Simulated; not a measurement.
## PbSe (Clausthalite): lattice thermal conductivity, RTA xx against temperature, fitted and tested on a withheld row

System: PbSe (Clausthalite), 1 Pb and 1 Se in the cell, space group Fm-3m. Cell as run: a = 4.369, b = 4.369, c = 4.369 Å, angles 60.0, 60.0, 60.0°, 2 atoms. From the study “PbSe (Clausthalite, Fm-3m): lattice thermal conductivity”.

Method: DFT r2SCAN, scalar-relativistic, plane waves, PAW. Settings shared by all rows: cutoff 500 eV, 6×6×6 k-mesh, fixed occupations, third order supercell 3×3×3, pair cutoff 4.519 Å, distances inside cutoff 2, atoms in the supercell 54, q-mesh of the transport sums 17×17×17, isotopes natural, dipole term asked on, 6×6×6 q-mesh. The program's warnings: rigid motions undeclared. A measured thermal conductivity near room temperature is 2 W/m/K (arXiv:1611.05714); the calculated 1.27 W/m/K differs by -37 %. The relaxed cell is 3 % larger in volume than the database cell, which softens most phonons and usually lowers κ; no run here tested that. Missing scattering can't explain a value that is too low; the supercell, the cutoff, the meshes, the functional and the use of 0 K frequencies can. The conductivities include the coherence part between close branches; the shares for grains, isotopes, branches and paths are of the relaxation-time populations alone.

Computed values, one withheld:

```tsv
temperature (K)	lattice thermal conductivity, RTA xx (W/m/K)
100	2.822
150	1.964
200	1.525
300	?
400	0.862
500	0.728
600	0.639
800	0.526
```

Q: Fit the rows given and predict the lattice thermal conductivity, RTA xx at temperature = 300 K.

**Law.** When phonons scatter mainly on other phonons, their number grows with T and κ falls roughly as 1/T at high temperature, a straight line of ln κ against ln T. Only rows from 300 K up are used. In symbols, ln κ = c0 + c1 ln T, with lattice thermal conductivity, RTA xx in W/m/K.

**Fit.** Least squares on 4 rows: the means are 6.3219 for ln T and -0.3891 for ln κ; the sums about the means are Sxx = 0.257854 and Sxy = -0.183495. So c1 = Sxy/Sxx = -0.71162 and c0 = -0.3891 − c1 × 6.3219 = 4.10972.

```tsv
temperature (K)	ln T	ln κ	computed	fit	computed − fit
400	5.9915	-0.1485	0.862	0.8573	0.0047
500	6.2146	-0.3175	0.728	0.7315	-0.0035
600	6.3969	-0.4479	0.639	0.6425	-0.0035
800	6.6846	-0.6425	0.526	0.5235	0.0025
```

The exponent is c1 = -0.712, against −1 for the simple law.

**Prediction.** At temperature = 300 K, ln T = 5.7038, the fit gives ln κ = 0.0508, so the law predicts 1.0521 W/m/K. The computed value is 1.083 W/m/K, 0.0309 above the prediction (2.9 % of it). The row lies beyond the fitted rows, so this is an extrapolation.

So the prediction fails: the law follows the fitted rows but not this one.

The run (finite-displacement phonons and thermal conductivity, r2SCAN, PbSe, 2 atoms in the unit cell, k-mesh 6×6×6, cutoff 500 eV, q-mesh 6×6×6, third-order supercell 3×3×3, dense mesh 17×17×17) took 2.7 min on 1 × NVIDIA GB200 with 18 threads of Arm Neoverse V2, shared host.

[Logs are printed without paths, hosts, clocks, repeated set-up lines and the standing remarks that a program may print on its own settings, such as how far it seeks lower states.]

[Hosts, paths, dates, database ids (printed as entryN), source tags and the programs' standing remarks are cut or masked in the printed files.]

[A step with changed settings may run another functional than the one named; its input shows which.]
